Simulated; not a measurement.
# A Hubbard U under G0W0: Rb2CdSe2O6 (R-3m)

How do the start's gap and the G0W0 gap of Rb2CdSe2O6 (R-3m) follow the U on Cd d?

Main program and level: unnamed code; G0W0 on a series of starts, plane waves, PAW.

### 1. Set-up

It takes space group R-3m (No. 166, trigonal). Conventional cell: a = 5.750 Å, b = 5.750 Å, c = 19.669 Å, α = 90.00°, β = 90.00°, γ = 120.00°. Nearest to Rb lie 9 O at 2.94 to 3.09 Å. Nearest to Cd lie 6 O at 2.34 Å. Nearest to Se lie 3 O at 1.72 Å. Nearest to O lie 1 Se at 1.72 Å and 1 Cd at 2.34 Å and 3 Rb at 2.94 to 3.09 Å. Farther neighbours and most contacts between anions are not listed.

Coordinates:

```cif
data_structure
_symmetry_space_group_name_H-M 'P 1'
_symmetry_Int_Tables_number 1
_cell_length_a 7.3488
_cell_length_b 7.3488
_cell_length_c 7.3488
_cell_angle_alpha 46.063
_cell_angle_beta 46.063
_cell_angle_gamma 46.063
_cell_volume 187.74
loop_
_atom_site_label
_atom_site_type_symbol
_atom_site_fract_x
_atom_site_fract_y
_atom_site_fract_z
_atom_site_occupancy
Rb1 Rb 0.80227 0.80227 0.80227 1
Rb2 Rb 0.19773 0.19773 0.19773 1
Cd3 Cd 0.00000 0.00000 0.00000 1
Se4 Se 0.62585 0.62585 0.62585 1
Se5 Se 0.37415 0.37415 0.37415 1
O6 O 0.74481 0.27652 0.74481 1
O7 O 0.74481 0.74481 0.27652 1
O8 O 0.27652 0.74481 0.74481 1
O9 O 0.25519 0.72348 0.25519 1
O10 O 0.72348 0.25519 0.25519 1
O11 O 0.25519 0.25519 0.72348 1
```

Geometry: measured cell, ions relaxed with PBE. The runs that relaxed it are not among those shown.

### 2. Start PBE

Now the one-shot GW correction: screening in the RPA, then the self-energy of the levels asked for. This step takes PAW set soft_1 files.

This step: G0W0 on PBE, plane waves, PAW; PAW set soft_1.

Contents of input.yaml:

```yaml
crystal:
  lattice:
    - [2.87515, 1.6599686265, 6.5561666667]
    - [-2.87515, 1.6599686265, 6.5561666667]
    - [0.0, -3.3199372529, 6.5561666667]
  atoms:
    - { symbol: Rb, position: [0.8022665693, 0.8022665693, 0.8022665693] }
    - { symbol: Rb, position: [0.1977334307, 0.1977334307, 0.1977334307] }
    - { symbol: Cd, position: [0.0, 0.0, 0.0] }
    - { symbol: Se, position: [0.6258540386, 0.6258540386, 0.6258540386] }
    - { symbol: Se, position: [0.3741459614, 0.3741459614, 0.3741459614] }
    - { symbol: O, position: [0.7448088786, 0.27651698, 0.7448088786] }
    - { symbol: O, position: [0.7448088786, 0.7448088786, 0.27651698] }
    - { symbol: O, position: [0.27651698, 0.7448088786, 0.7448088786] }
    - { symbol: O, position: [0.2551911214, 0.72348302, 0.2551911214] }
    - { symbol: O, position: [0.72348302, 0.2551911214, 0.2551911214] }
    - { symbol: O, position: [0.2551911214, 0.2551911214, 0.72348302] }
kpoints:
  mp_grid: { grid: [4, 4, 4] }
hamiltonian:
  xc: pbe
  pseudopotentials: { kind: paw, paw: { folder: soft_1 } }
scf:
  occupations: { method: fixed }
gw:
  n_empty_bands: 783
  ecut_chi: 150.0
  qp_bands: [v3, c3]
  qp_kpoints: band_edges
  screening: { model: contour_deformation }
```

Run with:

```bash
$ dft run input.yaml --threads 4 --pin off --max-ram 138240MiB --backend cuda --events-out ev --progress --plain --runs-dir out --devices 1 --max-vram 26GiB
```

Numbers of over 12 decimals in the logs are rounded to 6 here.

The log of the run:

```text
GPUs: using 1 of 1 available (devices: 1).
Engine: dft, x86_64-unknown-linux-gnu
Pseudopotentials: kind: paw
Pseudopotential: Rb, paw, valence charge 9, recommended cutoff 420 eV (normal), soft_1/Rb.paw
Pseudopotential: Cd, paw, valence charge 20, recommended cutoff 420 eV (normal), soft_1/Cd.paw
Pseudopotential: Se, paw, valence charge 16, recommended cutoff 420 eV (normal), soft_1/Se.paw
Pseudopotential: O, paw, valence charge 6, recommended cutoff 420 eV (normal), soft_1/O.paw
Functional definition: PBE
  parameter kappa = 0.804
  parameter beta = 0.066725
  exchange = pbe_x(kappa = kappa, mu = beta*pi^2/3)
  correlation = pbe_c(beta = beta)
device memory: the entry about to start is reckoned to put 5.5 GiB on a device that reports 58.3 GiB free (of which the cap on the GPU budget leaves the run 26.0 GiB)
GPU FFT provider: cuFFT
GPU libraries: cuBLAS 13.8.2, cuFFT 12.4.0, cuSOLVER 12.3.4
Crystal: 11 atoms, lattice volume = 187.742 Å³
Basis set: ecut = 420 eV, 3717 PW (Γ)
Bands: 64, of which v1, the nominal top of the filled ones, is band 53 counted from 1 (52 counted from 0)
Symmetry: 12 space group operations
Space group: R-3m (ITA 166), of the structure as read, at distance tolerance 5.7e-5 Å
k-points: 13 of 64
Non-local potential: Rb, projectors of the file, l = 0: 3, l = 1: 2, l = 2: 2
Non-local potential: Cd, projectors of the file, l = 0: 3, l = 1: 2, l = 2: 2, l = 3: 1
Non-local potential: Se, projectors of the file, l = 0: 2, l = 1: 2, l = 2: 3, l = 3: 1
Non-local potential: O, projectors of the file, l = 0: 2, l = 1: 2, l = 2: 1
PAW form: soft (Blöchl's): semilocal exchange-correlation on the pseudo side does not see the compensation charge
PAW one-centre angular grid: Rb, 110 points (default); XC on 64 Gauss nodes
PAW one-centre angular grid: Cd, 590 points (default); XC on 64 Gauss nodes
PAW one-centre angular grid: Se, 590 points (default); XC on 64 Gauss nodes
PAW one-centre angular grid: O, 110 points (default); XC on 64 Gauss nodes
Initial density: superposition of atomic densities (chi_scale 0.1, normalization cell, long waves kept (reshape's long-wave potential 0.06 eV rms))
Initial wavefunctions: pseudopotential atomic-orbital guess
GPU buffer pool allocated for 125000 grid points (all kernels)
GPU transforms: local potential and band sums: pruned to the plane-wave sphere, on 50×50×50
Functional: x = pbe(κ = 0.804, μ = 0.219515), c = pbe(β = 0.066725)
SCF iter   1: F=—  HF=-29140.416191 eV  |F-HF|=—  |Δ(HF+E_count)|=         —  Δρ=8.31e-2  dr2=2.58e1  ethr=3.10e-3  ⟨swp⟩=4.8  Hψ=2667  notcnv=0  defer=100
preconditioner: auto → Resta (q_TF=auto, 2.480 Å⁻¹)  ε∞=3.8  [insulator: Δε(μ)=2.700 eV  Ē_g=13.925 eV  n_scr=46 (ndim 8)  ℏωp=23.3 eV  f_vac=0.022  ε∞_Penn≈3.8]
SCF iter   2: F=—  HF=-29132.848484 eV  |F-HF|=—  |Δ(HF+E_count)|=    7.57e0  Δρ=3.45e-2  dr2=4.71e0  ethr=3.10e-3  ⟨swp⟩=3.0  Hψ=1788  notcnv=0  defer=99
SCF iter   3: F=—  HF=-29131.213894 eV  |F-HF|=—  |Δ(HF+E_count)|=    1.63e0  Δρ=1.10e-2  dr2=3.79e-1  ethr=3.10e-3  ⟨swp⟩=3.1  Hψ=1683  notcnv=0  defer=101
SCF iter   4: F=—  HF=-29131.134407 eV  |F-HF|=—  |Δ(HF+E_count)|=   7.95e-2  Δρ=5.85e-3  dr2=8.12e-2  ethr=3.58e-4  ⟨swp⟩=3.0  Hψ=1457  notcnv=0  defer=100
SCF iter   5: F=—  HF=-29131.126552 eV  |F-HF|=—  |Δ(HF+E_count)|=   7.86e-3  Δρ=4.04e-3  dr2=2.96e-2  ethr=7.66e-5  ⟨swp⟩=3.0  Hψ=1459  notcnv=0  defer=115
SCF iter   6: F=—  HF=-29131.120969 eV  |F-HF|=—  |Δ(HF+E_count)|=   5.58e-3  Δρ=7.61e-4  dr2=1.13e-3  ethr=2.79e-5  ⟨swp⟩=2.9  Hψ=1127  notcnv=0  defer=115
SCF iter   7: F=—  HF=-29131.121882 eV  |F-HF|=—  |Δ(HF+E_count)|=   9.13e-4  Δρ=1.94e-4  dr2=1.10e-4  ethr=1.06e-6  ⟨swp⟩=2.0  Hψ=1627  notcnv=0  defer=115
SCF iter   8: F=—  HF=-29131.121914 eV  |F-HF|=—  |Δ(HF+E_count)|=   3.21e-5  Δρ=1.04e-4  dr2=2.37e-5  ethr=1.04e-7  ⟨swp⟩=2.0  Hψ=1439  notcnv=0  defer=112
[...]
device memory: the entry about to start is reckoned to put 9.4 GiB on a device that reports 58.3 GiB free (of which the cap on the GPU budget leaves the run 26.0 GiB)
NSCF: frozen V_eff on 13 k-points
G₀W₀ screening: q 1/13
[... further progress lines ...]
device memory: the entry about to start is reckoned to put 1.3 GiB on a device that reports 58.4 GiB free (of which the cap on the GPU budget leaves the run 26.0 GiB)
NSCF: frozen V_eff on 1 k-points
device memory: the entry about to start is reckoned to put 1.3 GiB on a device that reports 58.4 GiB free (of which the cap on the GPU budget leaves the run 26.0 GiB)
NSCF: frozen V_eff on 1 k-points
device memory: the entry about to start is reckoned to put 1.3 GiB on a device that reports 58.4 GiB free (of which the cap on the GPU budget leaves the run 26.0 GiB)
NSCF: frozen V_eff on 1 k-points
SCF converged after 11 iterations
Free energy (F): -29131.121936 eV
Harris-Foulkes:  -29131.121936 eV  (|F-HF|=8.09e-9)
Internal energy: -29131.121936 eV  (E = F + TS)
E sigma→0 (E₀):  -29131.121936 eV
Fermi energy:    5.612632 eV
--- Per-component energies (eV) ---
  E_band       = -1532.218829
  E_kinetic    = 2035.356138
  E_local      = -14103.727757  (includes V_loc(G=0)·N_el)
  E_nonlocal   = 107.796766
  E_hartree    = 6443.647597
  E_xc         = -1005.452851
  E_vxc        = -1184.730674  (∫ρ·V_xc dr)
  E_paw        = -14580.764866  (= ΣΔE_a)
  E_vpaw       = -1274.212313  (= ΣTr[D̂ρ^β])
  E_aug_tail   = 0.004278  (compensation charges beyond the density's cutoff)
  E_ewald      = -8027.981240
  E_smearing   = -0.000000  (= −TS)
  E_closure    = -0.000000  (closes the sum)
  Σ components = -29131.121936   (vs F -29131.121936, Δ=0.00e0)
--- Band table (eV; the first three rows and the last of 13) ---
  k-point 0: bands = [... 49 lower, 5.3145, 5.4143, 5.4143, 5.4676, 9.4948, 10.3129, 10.3129, 10.9751, ... 7 higher]
  k-point 1: bands = [... 49 lower, 5.1819, 5.2331, 5.4336, 5.4879, 9.9317, 10.2906, 10.5023, 11.5049, ... 7 higher]
  k-point 2: bands = [... 49 lower, 5.1165, 5.2852, 5.4399, 5.5925, 10.1819, 10.3317, 11.0980, 11.8946, ... 7 higher]
  k-point 12: bands = [... 49 lower, 5.3251, 5.3468, 5.4343, 5.4502, 9.7744, 10.3413, 10.3946, 10.3946, ... 7 higher]
--- G₀W₀: contour deformation, 6 samples at zero and on the imaginary axis and 2 off it, 64 q-points, 783 empty bands' worth ---
  eigenvalues of the whole cell's RPA ε∞ on this k-mesh (on a slab, of 1 + 4πα/V) = 2.6582, 3.3176, 3.3176; static W/v taken at q = 0 is 0.317450
  bands read: the sum over 836 bands ends inside a degenerate multiplet in 1 slot, whose members it reads at an even weight; the widest, k=7: bands 836 to 837 (counted from 1) at 1/2 each
  gw.qp_kpoints: band_edges: 13 of 13 stored k-points solved, in 1 pass; an edge of the gap read off the rows below is read off those points alone
    ik  band        ε_KS         Σx   Σc(E_QP)       V_xc       Z   E_QP_lin       E_QP  E_QP is
     0    51      5.4143   -27.7448     4.2645   -22.5027  0.7562     4.4226     4.4368  root
     0    52      5.4143   -27.7448     4.2645   -22.5027  0.7562     4.4226     4.4368  root
     0    53      5.4676   -26.3423     4.7060   -20.6321  0.7423     4.4465     4.4634  root
     0    54      9.4948   -10.0183    -4.0477   -14.9270  0.8312    10.3617    10.3559  root
     0    55     10.3129   -10.9678    -3.3566   -15.3994  0.8074    11.3984    11.3878  root
     0    56     10.3129   -10.9678    -3.3566   -15.3994  0.8074    11.3984    11.3878  root
     1    51      5.2331   -26.0765     4.6529   -20.3939  0.7430     4.1851     4.2036  root
     1    52      5.4336   -27.5227     4.3401   -22.2056  0.7538     4.4423     4.4567  root
     1    53      5.4879   -24.4499     3.5306   -19.8550  0.7625     4.4072     4.4237  root
     1    54      9.9317   -11.1362    -3.5399   -15.6390  0.8149    10.9024    10.8947  root
     1    55     10.2906   -11.0701    -3.2960   -15.4340  0.8065    11.3688    11.3585  root
     1    56     10.5023   -10.3179    -3.7180   -15.0550  0.8147    11.5311    11.5214  root
     2    51      5.2852   -23.0390     3.2250   -18.6640  0.7677     4.1159     4.1353  root
     2    52      5.4399   -27.6102     4.3297   -22.3091  0.7543     4.4543     4.4685  root
[...]
12    52      5.4343   -26.2723     4.7105   -20.5500  0.7422     4.4053     4.4225  root
    12    53      5.4502   -23.6653     3.1694   -19.3937  0.7686     4.3312     4.3480  root
    12    54      9.7744   -10.9058    -4.1754   -16.0845  0.8237    10.7862    10.7777  root
    12    55     10.3413   -10.3840    -3.8060   -15.2152  0.8250    11.3754    11.3665  root
    12    56     10.3946   -10.9702    -3.4382   -15.5028  0.8061    11.5003    11.4889  root
```

The job ended after 1.8 min (1 × NVIDIA H100 80GB HBM3 (shared by 3 runs) with 4 threads of AMD EPYC 7R13 (Zen 3), shared host; peak memory 3.3 GiB; 3.2 min of CPU time).

This step gave:

```yaml
bands_summed: 836
rpa_eps_infinity_on_this_mesh_eigenvalues: 2.658, 3.318, 3.318
plane_waves_in_the_screening_matrix: 781
q_points_in_the_mesh: 64
g0w0_gap_on_the_mesh: 5.801 eV
k_of_the_valence_top: 0.25, -0.5, -0.25
k_of_the_conduction_bottom: 0, 0, 0
starting_gap_on_the_mesh: 3.882 eV
z_at_the_valence_top: 0.7634
z_at_the_conduction_bottom: 0.8312
least_direct_g0w0_gap_on_the_computed_points: 5.892 eV
```

The gap on the mesh goes from 3.88 eV to 5.80 eV, a correction of +1.92 eV. Between the two edge states, bare exchange in place of the xc potential would open the gap by 9.42 eV, and correlation takes back 7.51 eV.

### 3. Start PBE+U(Cd-d,2)

A Hubbard term shifts the chosen shell in the start, and with it the screening and the orbitals.

This step: G0W0 on PBE+U, plane waves, PAW; PAW set soft_1.

input.yaml: that of step 2 with these lines changed.

```diff
@@ -21,2 +21,5 @@
   xc: pbe
+  hubbard:
+    projectors: ortho-atomic
+    sites: [{ species: Cd, l: d, u_eff: 2.0 }]
   pseudopotentials: { kind: paw, paw: { folder: soft_1 } }
```

The log of the run:

```text
GPUs: using 1 of 1 available (devices: 1).
[...]
GPU FFT provider: cuFFT
GPU libraries: cuBLAS 13.8.2, cuFFT 12.4.0, cuSOLVER 12.3.4
Crystal: 11 atoms, lattice volume = 187.742 Å³
Basis set: ecut = 420 eV, 3717 PW (Γ)
Bands: 64, of which v1, the nominal top of the filled ones, is band 53 counted from 1 (52 counted from 0)
[... 1 set-up line left out ...]
[...]
k-points: 13 of 64
[...]
GPU buffer pool allocated for 125000 grid points (all kernels)
[...]
SCF iter   1: F=—  HF=-29140.166988 eV  |F-HF|=—  |Δ(HF+E_count)|=         —  Δρ=8.25e-2  dr2=2.52e1  ethr=3.10e-3  ⟨swp⟩=4.8  Hψ=2665  notcnv=0  defer=97
[...]
SCF iter  11: F=-29131.106952 eV  HF=-29131.106952 eV  |F-HF|=7.28e-9  |Δ(HF+E_count)|=   1.92e-7  Δρ=1.93e-6  dr2=7.28e-9  ethr=9.43e-11  ⟨swp⟩=11.8  Hψ=3727  notcnv=0
SCF 1 converged in 11 iterations: F = -29131.106952 eV  dr2 = 7.28e-9
[...]
Occupation matrices written to <dir>
[...]
0    51      5.3363   -27.3093     4.2271   -22.1650  0.7550     4.4066     4.4191  root
     0    52      5.3363   -27.3093     4.2271   -22.1650  0.7550     4.4066     4.4191  root
     0    53      5.4676   -26.3421     4.7020   -20.6320  0.7427     4.4428     4.4596  root
     0    54      9.4976   -10.0146    -4.0421   -14.9259  0.8319    10.3727    10.3668  root
     0    55     10.3125   -10.9682    -3.3534   -15.3999  0.8077    11.4013    11.3907  root
     0    56     10.3125   -10.9682    -3.3534   -15.3999  0.8077    11.4013    11.3907  root
     1    51      5.2197   -26.1392     4.6001   -20.5247  0.7443     4.1878     4.2053  root
     1    52      5.3740   -27.0135     4.3652   -21.7067  0.7513     4.4187     4.4324  root
[...]
12    53      5.4474   -23.6429     3.1617   -19.3774  0.7690     4.3269     4.3436  root
    12    54      9.7768   -10.8991    -4.1709   -16.0824  0.8245    10.7979    10.7892  root
    12    55     10.3416   -10.3815    -3.8043   -15.2159  0.8253    11.3807    11.3717  root
    12    56     10.3941   -10.9703    -3.4349   -15.5031  0.8064    11.5032    11.4919  root
[key lines of the parts left out:]
SCF converged after 11 iterations
Free energy (F): -29131.106952 eV
Fermi energy:    5.599538 eV
```

Elapsed: 2.6 min, on 1 × NVIDIA H100 80GB HBM3 (shared by 3 runs) with 4 threads; peak memory 3.4 GiB; 4.7 min of CPU time.

Numbers from this step:

```yaml
bands_summed: 836
rpa_eps_infinity_on_this_mesh_eigenvalues: 2.655, 3.307, 3.307
plane_waves_in_the_screening_matrix: 781
q_points_in_the_mesh: 64
g0w0_gap_on_the_mesh: 5.823 eV
k_of_the_valence_top: 0.25, -0.5, -0.25
k_of_the_conduction_bottom: 0, 0, 0
starting_gap_on_the_mesh: 3.898 eV
z_at_the_valence_top: 0.7641
z_at_the_conduction_bottom: 0.8319
least_direct_g0w0_gap_on_the_computed_points: 5.907 eV
```

Against the run with 4×4×4 mesh, 783 empty bands, screening to 150 eV, PAW set soft_1 files on PBE, the gap moves by +0.02 eV.

### 4. Start PBE+U(Cd-d,3)

input.yaml: that of step 3 with these lines changed.

```diff
@@ -23,3 +23,3 @@
     projectors: ortho-atomic
-    sites: [{ species: Cd, l: d, u_eff: 2.0 }]
+    sites: [{ species: Cd, l: d, u_eff: 3.0 }]
   pseudopotentials: { kind: paw, paw: { folder: soft_1 } }
```

The log of the run:

```text
GPUs: using 1 of 1 available (devices: 1).
[...]
GPU FFT provider: cuFFT
GPU libraries: cuBLAS 13.8.2, cuFFT 12.4.0, cuSOLVER 12.3.4
Crystal: 11 atoms, lattice volume = 187.742 Å³
Basis set: ecut = 420 eV, 3717 PW (Γ)
Bands: 64, of which v1, the nominal top of the filled ones, is band 53 counted from 1 (52 counted from 0)
[... 1 set-up line left out ...]
[...]
k-points: 13 of 64
[...]
1    52      5.3535   -26.8098     4.3932   -21.4762  0.7500     4.3994     4.4132  root
[...]
12    53      5.4463   -23.6346     3.1586   -19.3712  0.7691     4.3248     4.3415  root
    12    54      9.7778   -10.8962    -4.1686   -16.0816  0.8248    10.8033    10.7945  root
    12    55     10.3417   -10.3804    -3.8035   -15.2162  0.8255    11.3830    11.3740  root
    12    56     10.3938   -10.9703    -3.4335   -15.5032  0.8065    11.5045    11.4932  root
[key lines of the parts left out:]
SCF converged after 11 iterations
Free energy (F): -29131.100150 eV
Fermi energy:    5.594983 eV
```

The job ended after 1.9 min (1 × NVIDIA H100 80GB HBM3 (shared by 3 runs) with 4 threads; peak memory 3.3 GiB; 3.6 min of CPU time).

Numbers from this step:

```
bands summed                                 : 836
RPA ε∞ on this mesh (eigenvalues)            : 2.654, 3.302, 3.302
plane waves in the screening matrix          : 781
G0W0 gap on the mesh                         : 5.834 eV
k of the valence top                         : 0.25, -0.5, -0.25
k of the conduction bottom                   : 0, 0, 0
starting gap on the mesh                     : 3.904 eV
least direct G0W0 gap on the computed points : 5.914 eV
```

Against the run with 4×4×4 mesh, 783 empty bands, screening to 150 eV, PAW set soft_1 files on PBE+U(Cd-d,2), the gap moves by +0.011 eV.

### 5. Start PBE+U(Cd-d,5)

input.yaml: that of step 4 with these lines changed.

```diff
@@ -23,3 +23,3 @@
     projectors: ortho-atomic
-    sites: [{ species: Cd, l: d, u_eff: 3.0 }]
+    sites: [{ species: Cd, l: d, u_eff: 5.0 }]
   pseudopotentials: { kind: paw, paw: { folder: soft_1 } }
```

The log of the run:

```text
GPUs: using 1 of 1 available (devices: 1).
[...]
GPU FFT provider: cuFFT
GPU libraries: cuBLAS 13.8.2, cuFFT 12.4.0, cuSOLVER 12.3.4
Crystal: 11 atoms, lattice volume = 187.742 Å³
Basis set: ecut = 420 eV, 3717 PW (Γ)
Bands: 64, of which v1, the nominal top of the filled ones, is band 53 counted from 1 (52 counted from 0)
[... 1 set-up line left out ...]
[...]
k-points: 13 of 64
[...]
1    52      5.3262   -26.5051     4.4580   -21.0925  0.7479     4.3571     4.3716  root
[...]
12    53      5.4444   -23.6216     3.1536   -19.3612  0.7694     4.3209     4.3376  root
    12    54      9.7796   -10.8913    -4.1641   -16.0800  0.8254    10.8131    10.8042  root
    12    55     10.3420   -10.3784    -3.8021   -15.2167  0.8257    11.3872    11.3782  root
    12    56     10.3935   -10.9705    -3.4309   -15.5034  0.8067    11.5069    11.4955  root
[key lines of the parts left out:]
SCF converged after 11 iterations
Free energy (F): -29131.087713 eV
Fermi energy:    5.588216 eV
```

Run time: 2.3 min. Hardware: 1 × NVIDIA H100 80GB HBM3 (shared by 3 runs) with 4 threads; peak memory 3.3 GiB.

This step gave:

| Item | Value |
| --- | --- |
| bands summed | 836 |
| RPA ε∞ on this mesh (eigenvalues) | 2.651, 3.293, 3.293 |
| plane waves in the screening matrix | 781 |
| G0W0 gap on the mesh | 5.853 eV |
| k of the valence top | 0.25, -0.5, -0.25 |
| k of the conduction bottom | 0, 0, 0 |
| starting gap on the mesh | 3.913 eV |
| least direct G0W0 gap on the computed points | 5.926 eV |

Against the run with 4×4×4 mesh, 783 empty bands, screening to 150 eV, PAW set soft_1 files on PBE+U(Cd-d,3), the gap moves by +0.019 eV.

### 6. The series

All with 4×4×4 mesh, 783 empty bands, screening to 150 eV, PAW set soft_1 files. Times are wall times on 1 × NVIDIA H100 80GB HBM3 (shared by 3 runs) with 4 threads of AMD EPYC 7R13 (Zen 3), shared host, good to a factor of about two.

```tsv
U on Cd d (eV)	starting gap (eV)	G0W0 gap (eV)	shift (eV)	mean RPA ε∞	time
0	3.88	5.80	+1.92	3.10	1.8 min
2	3.90	5.82	+1.93	3.09	2.6 min
3	3.90	5.83	+1.93	3.09	1.9 min
5	3.91	5.85	+1.94	3.08	2.3 min
```

### 7. Summary of results

| Property | Result |
| --- | --- |
| PBE | start 3.88 eV, G0W0 5.80 eV |
| PBE+U(Cd-d,2) | start 3.90 eV, G0W0 5.82 eV |
| PBE+U(Cd-d,3) | start 3.90 eV, G0W0 5.83 eV |
| PBE+U(Cd-d,5) | start 3.91 eV, G0W0 5.85 eV |
| known limits | not at the basis limit; d shell near the gap, gap tends to lie low; no spin-orbit coupling |

From 0 to 5 eV the starting gap changes by +0.03 eV and the G0W0 gap by +0.05 eV, while the mean ε∞ goes from 3.10 to 3.08. The correction stays positive over the whole series, so no start here reproduces itself. Bands and cutoff are finite, so the gap is not at the basis limit. The miss can reach some tenths of an eV and take either sign; the mesh is an error of its own. A d shell, filled or nearly so, lies near the gap. One-shot GW converges very slowly in bands there, not always from below, and on a semilocal start the gap tends to come out low; starts rich in exact exchange can overshoot instead. The many-body steps are scalar-relativistic: spin-orbit coupling is not in them.

[Paths, hosts, dates, memory and timing lines, banners, echoed tables and standing remarks are left out of the program output.]

[Logs are printed without paths, hosts, clocks, repeated set-up lines and the standing remarks that a program may print on its own settings, such as how far it seeks lower states.]

[Runs of the session that timed out or met a known fault of the program may be left out.]

[Cells called generated may have been cut or substituted from an entry of the Crystallography Open Database or the Materials Project.]

[Hosts, paths, dates, database ids (printed as entryN), source tags and the programs' standing remarks are cut or masked in the printed files.]
